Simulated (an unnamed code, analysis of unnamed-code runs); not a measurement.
## Reproducing a measured charge-transition level: N on an O site in ZnO: cost of one run

unnamed code; plane-wave PAW DFT, PBE; relaxation of all atoms of a defect supercell. The cell holds 72 atoms.

relax1/input.yaml

```yaml
relax:
  f_tol: 0.02
  max_steps: 80
  random_displacement: { amplitude: 0.02, seed: 938 }
crystal:
  lattice:
    - [9.83855992, 0.0, 0.0]
    - [-4.91927996, 8.52044283, 0.0]
    - [0.0, 0.0, 10.58650209]
  atoms:
    - { symbol: Zn, position: [0.111111111, 0.222222222, 0.249983552] }
    - { symbol: Zn, position: [0.222222222, 0.111111111, -1.6448e-05] }
    - { symbol: O, position: [0.222222222, 0.111111111, 0.189521448] }
    - { symbol: O, position: [0.111111111, 0.222222222, 0.439521448] }
    - { symbol: Zn, position: [0.111111111, 0.222222222, 0.749983552] }
    - { symbol: Zn, position: [0.222222222, 0.111111111, 0.499983552] }
    - { symbol: O, position: [0.222222222, 0.111111111, 0.689521448] }
    - { symbol: O, position: [0.111111111, 0.222222222, 0.939521448] }
    - { symbol: Zn, position: [0.111111111, 0.555555556, 0.249983552] }
    - { symbol: Zn, position: [0.222222222, 0.444444444, -1.6448e-05] }
    - { symbol: O, position: [0.222222222, 0.444444444, 0.189521448] }
    - { symbol: O, position: [0.111111111, 0.555555556, 0.439521448] }
    - { symbol: Zn, position: [0.111111111, 0.555555556, 0.749983552] }
    - { symbol: Zn, position: [0.222222222, 0.444444444, 0.499983552] }
    - { symbol: O, position: [0.222222222, 0.444444444, 0.689521448] }
    - { symbol: O, position: [0.111111111, 0.555555556, 0.939521448] }
    - { symbol: Zn, position: [0.111111111, 0.888888889, 0.249983552] }
    - { symbol: Zn, position: [0.222222222, 0.777777778, -1.6448e-05] }
    - { symbol: O, position: [0.222222222, 0.777777778, 0.189521448] }
    - { symbol: O, position: [0.111111111, 0.888888889, 0.439521448] }
    - { symbol: Zn, position: [0.111111111, 0.888888889, 0.749983552] }
    - { symbol: Zn, position: [0.222222222, 0.777777778, 0.499983552] }
    - { symbol: O, position: [0.222222222, 0.777777778, 0.689521448] }
    - { symbol: O, position: [0.111111111, 0.888888889, 0.939521448] }
    - { symbol: Zn, position: [0.444444444, 0.222222222, 0.249983552] }
    - { symbol: Zn, position: [0.555555556, 0.111111111, -1.6448e-05] }
    - { symbol: O, position: [0.555555556, 0.111111111, 0.189521448] }
    - { symbol: O, position: [0.444444444, 0.222222222, 0.439521448] }
    - { symbol: Zn, position: [0.444444444, 0.222222222, 0.749983552] }
    - { symbol: Zn, position: [0.555555556, 0.111111111, 0.499983552] }
    - { symbol: O, position: [0.555555556, 0.111111111, 0.689521448] }
    - { symbol: O, position: [0.444444444, 0.222222222, 0.939521448] }
    - { symbol: Zn, position: [0.444444444, 0.555555556, 0.249983552] }
    - { symbol: Zn, position: [0.555555556, 0.444444444, -1.6448e-05] }
    - { symbol: O, position: [0.555555556, 0.444444444, 0.189521448] }
    - { symbol: "N", position: [0.444444444, 0.555555556, 0.453690434] }
    - { symbol: Zn, position: [0.444444444, 0.555555556, 0.749983552] }
    - { symbol: Zn, position: [0.555555556, 0.444444444, 0.499983552] }
    - { symbol: O, position: [0.555555556, 0.444444444, 0.689521448] }
    - { symbol: O, position: [0.444444444, 0.555555556, 0.939521448] }
    - { symbol: Zn, position: [0.444444444, 0.888888889, 0.249983552] }
    - { symbol: Zn, position: [0.555555556, 0.777777778, -1.6448e-05] }
    - { symbol: O, position: [0.555555556, 0.777777778, 0.189521448] }
    - { symbol: O, position: [0.444444444, 0.888888889, 0.439521448] }
    - { symbol: Zn, position: [0.444444444, 0.888888889, 0.749983552] }
    - { symbol: Zn, position: [0.555555556, 0.777777778, 0.499983552] }
    - { symbol: O, position: [0.555555556, 0.777777778, 0.689521448] }
    - { symbol: O, position: [0.444444444, 0.888888889, 0.939521448] }
    - { symbol: Zn, position: [0.777777778, 0.222222222, 0.249983552] }
    - { symbol: Zn, position: [0.888888889, 0.111111111, -1.6448e-05] }
    - { symbol: O, position: [0.888888889, 0.111111111, 0.189521448] }
    - { symbol: O, position: [0.777777778, 0.222222222, 0.439521448] }
    - { symbol: Zn, position: [0.777777778, 0.222222222, 0.749983552] }
    - { symbol: Zn, position: [0.888888889, 0.111111111, 0.499983552] }
    - { symbol: O, position: [0.888888889, 0.111111111, 0.689521448] }
    - { symbol: O, position: [0.777777778, 0.222222222, 0.939521448] }
    - { symbol: Zn, position: [0.777777778, 0.555555556, 0.249983552] }
    - { symbol: Zn, position: [0.888888889, 0.444444444, -1.6448e-05] }
    - { symbol: O, position: [0.888888889, 0.444444444, 0.189521448] }
    - { symbol: O, position: [0.777777778, 0.555555556, 0.439521448] }
    - { symbol: Zn, position: [0.777777778, 0.555555556, 0.749983552] }
    - { symbol: Zn, position: [0.888888889, 0.444444444, 0.499983552] }
    - { symbol: O, position: [0.888888889, 0.444444444, 0.689521448] }
    - { symbol: O, position: [0.777777778, 0.555555556, 0.939521448] }
    - { symbol: Zn, position: [0.777777778, 0.888888889, 0.249983552] }
    - { symbol: Zn, position: [0.888888889, 0.777777778, -1.6448e-05] }
    - { symbol: O, position: [0.888888889, 0.777777778, 0.189521448] }
    - { symbol: O, position: [0.777777778, 0.888888889, 0.439521448] }
    - { symbol: Zn, position: [0.777777778, 0.888888889, 0.749983552] }
    - { symbol: Zn, position: [0.888888889, 0.777777778, 0.499983552] }
    - { symbol: O, position: [0.888888889, 0.777777778, 0.689521448] }
    - { symbol: O, position: [0.777777778, 0.888888889, 0.939521448] }
  host:
    repeats: [3, 3, 2]
    atoms:
      - { symbol: Zn, position: [0.333333333, 0.666666667, 0.499967103] }
      - { symbol: Zn, position: [0.666666667, 0.333333333, -3.2897e-05] }
      - { symbol: O, position: [0.666666667, 0.333333333, 0.379042897] }
      - { symbol: O, position: [0.333333333, 0.666666667, 0.879042897] }
total_charge: -1
basis:
  ecutwfc: 420
  xc_grid: 2
hamiltonian:
  xc: pbe
kpoints:
  mp_grid: { grid: [1, 1, 1], shift: [0.25, 0.25, 0.25] }
scf:
  occupations: { method: fermi_dirac, width: 0.01 }
  max_iter: 120
output:
  forces: true
  charged_corrections:
    epsilon: [5.21, 5.21, 5.27]
    static_epsilon: [10.56, 10.56, 11.59]
    defect_position: [0.444444, 0.555556, 0.439521]
checkpoint:
  write: "../relax1.run"
  compress: false
  write_wavefunctions: true
  write_every: 100000
```

On the command line:

```bash
dft run input.yaml --threads 4 --pin off --max-ram 7536MiB --backend cpu --events-out ev --progress --plain --runs-dir out
```

For reference, a run of the same kind (72 atoms, 1 k-point, 396 bands, 17,351 plane waves and two spins; 89 SCF cycles) took 9.5 min and 3.9 GiB on the same hardware.

**Question.** How long does this run take on 4 threads of Arm Neoverse V1, shared host, and how much memory does it need?

A cutoff of 420 eV is a sphere of radius 10.5 Å⁻¹, so a cell of 887 Å³ holds about V·G³/6π² = 17,344 plane waves. At two electrons a band, the 648 electrons need 324 bands, and 72 more are carried. The run has 1 k-point, 396 bands and 17,351 plane waves. Taking the work of a cycle as k-points × spins × bands × plane waves, that is 0.5 times the reference, or 4.7 min at the reference's 89 cycles. The run needed 57 SCF cycles over 8 ionic steps, which makes it about 3 min. One copy of the wavefunctions takes 0.1 GiB at 16 bytes a coefficient, against 0.2 GiB in the reference; grids, projectors and work arrays come on top. Measured: about 3.1 min, with a peak of 2.2 GiB. The estimate holds within 25 %.

[Logs are printed without paths, hosts, clocks, repeated set-up lines and the standing remarks that a program may print on its own settings, such as how far it seeks lower states.]

[Hosts, paths, dates, database ids (printed as entryN), source tags and the programs' standing remarks are cut or masked in the printed files.]

[For some hosts the program warned that the k-mesh of the response run may be too coarse for force constants and the static dielectric constant; such warnings are not shown here.]
